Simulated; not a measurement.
## Lattice dynamics of CeAl (Pm-3m)

Aim: the vibrations of CeAl (Pm-3m), their spectra, and whether the structure is stable.

Program: an electronic-structure code. Level of theory: DFT PBEsol, scalar-relativistic, plane waves, PAW. Results are calculated unless marked as measured.

Report form: the programs' logs are mostly left out.

In doubt: a part-filled 4f shell, where there is one, can sit in one of many states (steps 2, 3, 4, 6, 7, 8, 9), so energies may not be the lowest and differences between runs may mislead; derivatives with an open 4f shell can jump between states (steps 2, 3, 4, 6, 7, 8, 9), which bears on forces and vibrations; warnings of the run leave room for a lower electronic state (step 3), so energies may not be the lowest and differences between runs may mislead.

## (1) Set-up

The structure is cubic, space group Pm-3m (No. 221). Conventional cell: a = 3.673 Å, b = 3.673 Å, c = 3.673 Å, α = 90.00°, β = 90.00°, γ = 90.00°. Ce has 8 Al at 3.18 Å nearest. Nearest to Al lie 8 Ce at 3.18 Å. Farther neighbours are not listed.

## (2) A magnetic order at the starting cell, 2 atoms

Phonons depend on the magnetic state, so simple orders are compared first, at the starting cell. This run starts ferromagnetic.

Input file input.yaml:

```yaml
crystal:
  lattice:
    - [3.673359, 0.0, 0.0]
    - [0.0, 3.673359, 0.0]
    - [0.0, 0.0, 3.673359]
  atoms:
    - { symbol: Ce, position: [0.5, 0.5, 0.5], spin: 1.0 }
    - { symbol: Al, position: [0.0, 0.0, 0.0] }
kpoints:
  mp_grid: { grid: [8, 8, 8] }
hamiltonian:
  xc: pbesol
scf:
  occupations: { method: gaussian, width: 0.05 }
  max_iter: 100
output:
  forces: true
  stress: true
  eigenvalues: true
  populations: true
magnetization:
  spin_polarized: true
```

On the command line:

```console
dft run input.yaml --threads 8 --pin off --max-ram 14336MiB --backend cpu --events-out ev --progress --plain --runs-dir out
```

Run time: 1.3 s. Hardware: 8 threads of Intel Xeon Platinum 8488C (Sapphire Rapids), shared host; peak memory 0.48 GiB.

Numbers from this step:

| Quantity | Value |
| --- | --- |
| magnetization | 0.8387 μB |
| absolute magnetization | 0.8399 μB |
| site moments | 0.6943, 0.03242 μB |
| pressure | -2.391 GPa |
| volume per atom | 24.78 Å³ |
| gap on the k-mesh | 0 eV |

The cell carries a net spin moment of 0.84 μB and an absolute one of 0.84 μB.

## (3) A magnetic order at the starting cell, 4 atoms

Phonons depend on the magnetic state, so simple orders are compared first, at the starting cell. This run starts antiferromagnetic, q = (0.5, 0.5, 0.5).

System of this step: CeAl (Pm-3m). It takes space group Pm-3m (No. 221, cubic). The conventional cell has a = 3.673 Å, b = 3.673 Å, c = 3.673 Å, α = 90.00°, β = 90.00°, γ = 90.00°. Nearest to Ce lie 8 Al at 3.18 Å. Nearest to Al lie 8 Ce at 3.18 Å. Farther neighbours are not listed.

input.yaml, the sections that differ from step 2:

```yaml
crystal:
  lattice:
    - [3.673359, 3.673359, 0.0]
    - [3.673359, 0.0, 3.673359]
    - [3.673359, 0.0, -3.673359]
  atoms:
    - { symbol: Ce, position: [0.5, 0.25, 0.75], spin: 1.0 }
    - { symbol: Ce, position: [0.5, 0.75, 0.25], spin: -1.0 }
    - { symbol: Al, position: [0.0, 0.0, 0.0] }
    - { symbol: Al, position: [0.0, 0.5, 0.5] }
# kpoints, hamiltonian, scf, output, magnetization: as in step 2
```

Elapsed: 2.6 s, on 8 threads; peak memory 0.69 GiB; 13 s of CPU time.

The cell carries a net spin moment of 0.00 μB and an absolute one of 1.23 μB, so the moments cancel.

## (4) A magnetic order at the starting cell, 4 atoms (run 2)

Phonons depend on the magnetic state, so simple orders are compared first, at the starting cell. This run starts antiferromagnetic, q = (0, 0, 0.5).

input.yaml, the sections that differ from step 3:

```yaml
crystal:
  lattice:
    - [3.673359, 0.0, 0.0]
    - [0.0, 3.673359, 0.0]
    - [0.0, 0.0, 7.346718]
  atoms:
    - { symbol: Ce, position: [0.5, 0.5, 0.25], spin: 1.0 }
    - { symbol: Ce, position: [0.5, 0.5, 0.75], spin: -1.0 }
    - { symbol: Al, position: [0.0, 0.0, 0.0] }
    - { symbol: Al, position: [0.0, 0.0, 0.5] }
kpoints:
  mp_grid: { grid: [8, 8, 4] }
# hamiltonian, scf, output, magnetization: as in step 3
```

The job ended after 3.3 s (8 threads; peak memory 0.74 GiB).

The cell carries a net spin moment of 0.00 μB and an absolute one of 1.63 μB, so the moments cancel.

## (5) The orders compared

An antiferromagnetic start is carried into the relaxation if it ends more than 3 meV per atom below the ferromagnetic start.

This step gave:

```
start carried on : ferromagnetic
```

Orders, by row:

```csv
starting order,atoms,energy from the first start (meV/atom),largest moment (μB),gap on mesh (eV),net moment of the cell (μB),order kept
ferromagnetic,2,0,0.69,0,0.84,yes
"antiferromagnetic, q = (0.5, 0.5, 0.5)",4,7.3,0.57,0,0,yes
"antiferromagnetic, q = (0, 0, 0.5)",4,3.7,0.68,0,0,yes
```

The start carried on is the ferromagnetic one.

## (6) Bringing the structure to rest

Harmonic phonons are second derivatives at a point where the forces vanish, and they are wanted at zero stress, so atoms and cell are relaxed first.

System of this step: CeAl (Pm-3m). Symmetry: Pm-3m, No. 221, cubic system. The conventional cell has a = 3.673 Å, b = 3.673 Å, c = 3.673 Å, α = 90.00°, β = 90.00°, γ = 90.00°. Nearest to Ce lie 8 Al at 3.18 Å. Al has 8 Ce at 3.18 Å nearest. Farther neighbours are not listed.

input.yaml, the sections that differ from step 4:

```yaml
crystal:
  lattice:
    - [3.673359, 0.0, 0.0]
    - [0.0, 3.673359, 0.0]
    - [0.0, 0.0, 3.673359]
  atoms:
    - { symbol: Ce, position: [0.5, 0.5, 0.5], spin: 0.69 }
    - { symbol: Al, position: [0.0, 0.0, 0.0] }
kpoints:
  mp_grid: { grid: [12, 12, 12] }
scf:
  occupations: { method: gaussian, width: 0.1 }
relax:
  adjacent_minimum: "off"
  f_tol: 0.005
  max_steps: 80
  cell: { stress_tol: 0.05 }
# hamiltonian, output, magnetization: as in step 4
```

Run time: 6.2 s. Hardware: 8 threads; peak memory 0.58 GiB.

Relaxation path:

```csv
step,energy less that of the first step (eV),largest force component (eV/Å),pressure (GPa),volume (Å³)
1,0.0000,0.0000,-2.31,49.57
2,-0.0149,0.0000,0.63,47.00
3,-0.0158,0.0000,-0.04,47.53
4*,-0.0155,0.0000,-0.04,47.53
```

Relaxation steps marked * repeat the geometry before them on a plane-wave basis chosen anew for their cell, so energy and pressure can jump there.

The run keeps the 48 symmetry operations that it works with, so distortions that break them were not tested.

```csv
"conventional cell, symmetrised",before,after,change
a (Å),3.673,3.622,-1.4 %
b (Å),3.673,3.622,-1.4 %
c (Å),3.673,3.622,-1.4 %
volume (Å³/atom),24.78,23.76,-4.1 %
```

The relaxed structure:

```xyz
2
Lattice="3.6223 0.0000 0.0000 0.0000 3.6223 0.0000 0.0000 0.0000 3.6223" Properties=species:S:1:pos:R:3 pbc="T T T"
Ce    1.8111    1.8111    1.8111
Al    0.0000    0.0000    0.0000
```

Numbers from this step:

* magnetization: 0.7558 μB
* absolute magnetization: 0.7574 μB
* site moments: 0.6255, 0.02445 μB
* pressure: -0.04431 GPa
* volume per atom: 23.76 Å³

In this step the volume went from 24.78 to 23.76 Å³/atom.

## (7) Tight relaxation

Phonons need a cell at rest on their own settings, so the relaxation is repeated with tight tolerances on forces and stress on the k mesh and occupations of the first response run.

input.yaml, the sections that differ from step 6:

```yaml
crystal:
  lattice:
    - [3.6222596926, 0.0, 0.0]
    - [0.0, 3.6222596926, 0.0]
    - [0.0, 0.0, 3.6222596926]
  atoms:
    - { symbol: Ce, position: [0.5, 0.5, 0.5], spin: 0.69 }
    - { symbol: Al, position: [0.0, 0.0, 0.0] }
scf:
  occupations: { method: gaussian, width: 0.15 }
relax:
  adjacent_minimum: "off"
  f_tol: 0.001
  max_steps: 60
  cell: { stress_tol: 0.01 }
# kpoints, hamiltonian, output, magnetization: as in step 6
```

Elapsed: 5.8 s, on 8 threads; peak memory 0.58 GiB.

Little changed from the start: no atom moved by 0.005 Å and no cell edge by 0.1 %.

Numbers from this step:

```
magnetization          : 0.7514 μB
absolute magnetization : 0.7533 μB
site moments           : 0.6307, 0.02235 μB
pressure               : 1.34e-4 GPa
volume per atom        : 23.80 Å³
```

The forces vanish by symmetry and the pressure is 0.000 GPa, within the tolerances set. The cell now holds 23.80 Å³/atom.

## (8) Modes at Γ

The zone centre comes first: it holds the modes that light can see, as far as symmetry allows. No field response is asked, since the mesh shows no gap.

input.yaml, the sections that differ from step 7:

```yaml
crystal:
  lattice:
    - [3.6242680739, 0.0, 0.0]
    - [0.0, 3.6242680739, 0.0]
    - [0.0, 0.0, 3.6242680739]
  atoms:
    - { symbol: Ce, position: [0.5, 0.5, 0.5], spin: 0.69 }
    - { symbol: Al, position: [0.0, 0.0, 0.0] }
output:
  eigenvalues: true
  populations: true
phonons:
  method: dfpt
# kpoints, hamiltonian, scf, magnetization: as in step 7
# relax: removed
```

It took 12 s on 8 threads; peak memory 1.2 GiB.

Numbers from this step:

- sum-rule residual before enforcement: 1.54e-5 eV/Å²
- point group: m-3m
- highest optical mode at the zone centre (no LO-TO term): 222.8 cm⁻¹
- lowest optical zone-centre mode: 222.8 cm⁻¹

Patterns of degenerate modes are one choice out of their space. The modes at Γ (shares of kinetic energy by element, %):

```csv
mode,frequency (cm⁻¹),symmetry,Ce %,Al %
1,0.0,acoustic,84,16
2,0.0,acoustic,84,16
3,0.0,acoustic,84,16
4,222.8,T1u,16,84
5,222.8,T1u,16,84
6,222.8,T1u,16,84
```

Displacements in mode 4 (222.8 cm⁻¹), the largest set to 1:
```
Ce1  0.00  0.00 -0.19
Al2  0.00  0.00  1.00
```

Before it was imposed, the acoustic sum rule was missed by 1.5e-5 eV/Å². Small misses are needed for a sound result but don't prove that mesh and cutoff are converged. The lowest optical mode is real, 223 cm⁻¹.

## (9) Response at finite wavevector

Stability and thermal properties need the whole zone. Linear response on a 4×4×4 q mesh gives force constants as far as a supercell of that size would.

input.yaml, as its differences from that of step 8:

```diff
@@ -21 +21,8 @@
   method: dfpt
+  qmesh: [4, 4, 4]
+  temperatures: { t_max: 1000, t_step: 50 }
+  qpath:
+    path:
+      - [[0.0, 0.0, 0.0], [0.0, 0.5, 0.0], [0.5, 0.5, 0.0], [0.0, 0.0, 0.0], [0.5, 0.5, 0.5], [0.0, 0.5, 0.0]]
+      - [[0.5, 0.5, 0.5], [0.5, 0.5, 0.0]]
+    npoints: 10
```

It took 4 min on 8 threads; peak memory 4 GiB.

Numbers from this step:

* sum-rule residual before enforcement: 9.29e-5 eV/Å²
* lowest frequency on the path: -44.38 cm⁻¹
* highest frequency on the path or at a solved wavevector: 250.1 cm⁻¹
* lowest mode on the q mesh (acoustic modes at Γ apart): -44.38 cm⁻¹

Frequencies (cm⁻¹) solved at each irreducible wavevector; negative means imaginary. Frequencies by wavevector, by row:

```csv
q in reciprocal lattice units,star,mode 1,mode 2,mode 3,mode 4,mode 5,mode 6
0 0 0,1,0,0,0,222.8,222.8,222.8
0 0 0.25,6,62,62,66.6,219.5,219.5,224.7
0 0 -0.5,3,85.1,85.1,111,216.2,216.2,223.4
0 0.25 0.25,12,-32.1,65.5,93.9,220.3,222.4,236.1
0 0.25 -0.5,12,48.1,68.2,71,221.5,235.3,237.4
0 -0.5 -0.5,3,-44.4,-44.4,59.8,227.6,250.1,250.1
0.25 0.25 0.25,8,65.1,65.1,66.6,229.1,229.1,232.7
0.25 0.25 -0.5,12,4.9,76.6,102.9,220.3,237.8,243.9
0.25 -0.5 -0.5,6,77,77,96.5,230,243.4,243.4
-0.5 -0.5 -0.5,1,122,122,122,232.5,232.5,232.5
```

Interpolated from a 4×4×4 q mesh. Phonon branches along the path, in cm⁻¹:

```csv
point,branch 1,branch 2,branch 3,branch 4,branch 5,branch 6
Γ,0,0,0,223,223,223
halfway,62,62,67,220,220,225
X,85,85,111,216,216,223
halfway,48,68,71,222,235,237
M,-44,-44,60,228,250,250
halfway,-32,66,94,220,222,236
Γ,0,0,0,223,223,223
halfway,65,65,67,229,229,233
R,122,122,122,232,232,232
halfway,5,77,103,220,238,244
X,85,85,111,216,216,223
jump to R,122,122,122,232,232,232
halfway,77,77,96,230,243,243
M,-44,-44,60,228,250,250
```

Tetrahedra on a 20×20×20 mesh, mean over bins of 5 cm-1. Interpolated from a 4×4×4 q mesh. The phonon density of states by wavenumber; read off at these points:

```csv
wavenumber (cm⁻¹),phonon density of states (1/cm⁻¹/cell)
-42,0.00158
-28,0.00593
-12,0.00513
-2,0.00658
12,0.00934
28,0.0172
42,0.0173
58,0.0242
68,0.0468
82,0.0450
88,0.0522
98,0.0226
112,0.00726
128,0
142,0
152,0
168,0
182,0
198,0
212,0
222,0.153
238,0.0870
242,0.088
252,4.0e-5
```

Phonopy on the run's constants, 15x15x15 mesh, Gaussian sigma 2.3 cm-1. Interpolated from a 4×4×4 q mesh. Table of partial phonon density of states by wavenumber; read off at these points; values in 1/cm⁻¹/cell:

```csv
wavenumber (cm⁻¹),Al,Ce
-50.0,1.6e-5,4.0e-5
-40.0,8.0e-4,0.00285
-30.0,0.00155,0.00601
-20.0,7.2e-4,0.00326
-10.0,9.6e-4,0.00535
0.0,8.5e-5,4.0e-4
10.0,0.00203,0.0105
20.0,0.00220,0.0113
30.0,0.00229,0.0140
40.0,0.00236,0.0139
50.0,0.00275,0.0210
60.0,0.00230,0.0216
65.0,0.00421,0.0532
70.0,0.00248,0.0337
80.0,0.00321,0.0456
90.0,0.00178,0.0467
100.0,8.1e-4,0.0179
110.0,2.6e-4,0.00893
120.0,1.8e-5,0.00334
130.0,0,0
140.0,0,0
150.0,0,0
160.0,0,0
170.0,0,0
180.0,0,0
190.0,0,0
200.0,0,0
210.0,2.2e-4,0
220.0,0.127,0.00479
230.0,0.0753,0.00680
240.0,0.0726,0.0124
250.0,0.0115,0.00298
260.0,0,0
```

Second derivatives of the energy by pair, one row for each kind of neighbour of each atom listed. Each entry sums the pair over the periodic images of the supercell that the q mesh stands for, and in a polar crystal it holds the long-range dipole part too. Force constants by pair, by row:

```csv
atom,neighbour,distance (Å),third of the trace (eV/Å²),along the pair's line (eV/Å²)
Ce1,itself,0,4.893,–
Ce1,Al,3.139,-0.5344,-2.005
Ce1,Ce,3.624,-0.2773,-0.9379
Ce1,Ce,5.125,0.0793,0.2705
Ce1,Al,6.01,0.0105,0.0562
Ce1,Ce,6.277,-0.0317,-0.119
Ce1,Ce,7.249,0.0886,0.217
Al2,itself,0,4.803,–
Al2,Ce,3.139,-0.5344,-2.005
Al2,Al,3.624,-0.0806,-0.0725
Al2,Al,5.125,-0.0045,-0.0627
Al2,Ce,6.01,0.0105,0.0562
Al2,Al,6.277,-0.0141,-0.0228
Al2,Al,7.249,-0.0032,-0.0169
```

Symmetry leaves 10 wavevectors to solve. The lowest mode among them, the acoustic zeros apart, lies at q = (0, -0.5, -0.5) and is imaginary, 44.4i cm⁻¹, so the energy falls along it.

## (10) Summary of results

| Item | Value |
| --- | --- |
| space group after relaxation (within 0.01 Å) | Pm-3m |
| volume per atom | 23.8 Å³ |
| electronic character | no gap on this mesh |
| highest optical mode at the zone centre (no LO-TO term) | 223 cm⁻¹ |
| lowest optical zone-centre mode | 223 cm⁻¹ |
| lowest mode on the q mesh (acoustic modes at Γ apart) | -44.4 cm⁻¹ |
| highest frequency on the path or at a solved wavevector | 250 cm⁻¹ |
| imaginary modes on the 4×4×4 q mesh | yes |
| net magnetic moment of the cell as run | 0.751 μB |

In words: Modes are clearly imaginary (beyond 10i cm⁻¹) at 2 of the 10 irreducible wavevectors, most at q = (0, -0.5, -0.5) (44.4i cm⁻¹), so this structure is not a minimum of the energy. The optical modes at Γ form one degenerate level at 223 cm⁻¹. The highest mode in this list at Γ, 222.8 cm⁻¹, is mostly motion of Al (84 % of the kinetic energy). The magnetic state is the one that the run reached from its starting moments; a lower one was not ruled out. With no gap, or one that is small against the smearing, the frequencies hang on the k mesh and the smearing, most of all near Kohn anomalies. The 4f shell is treated without a U, so valence and screening may be off. Spin-orbit coupling is left out, which can matter for the heavy elements here. These are harmonic frequencies at zero temperature: anharmonic shifts, linewidths and thermal expansion are left out.

[Logs are printed without paths, hosts, clocks, repeated set-up lines and the standing remarks that a program may print on its own settings, such as how far it seeks lower states.]

[Hosts, paths, dates, database ids (printed as entryN), source tags and the programs' standing remarks are cut or masked in the printed files.]
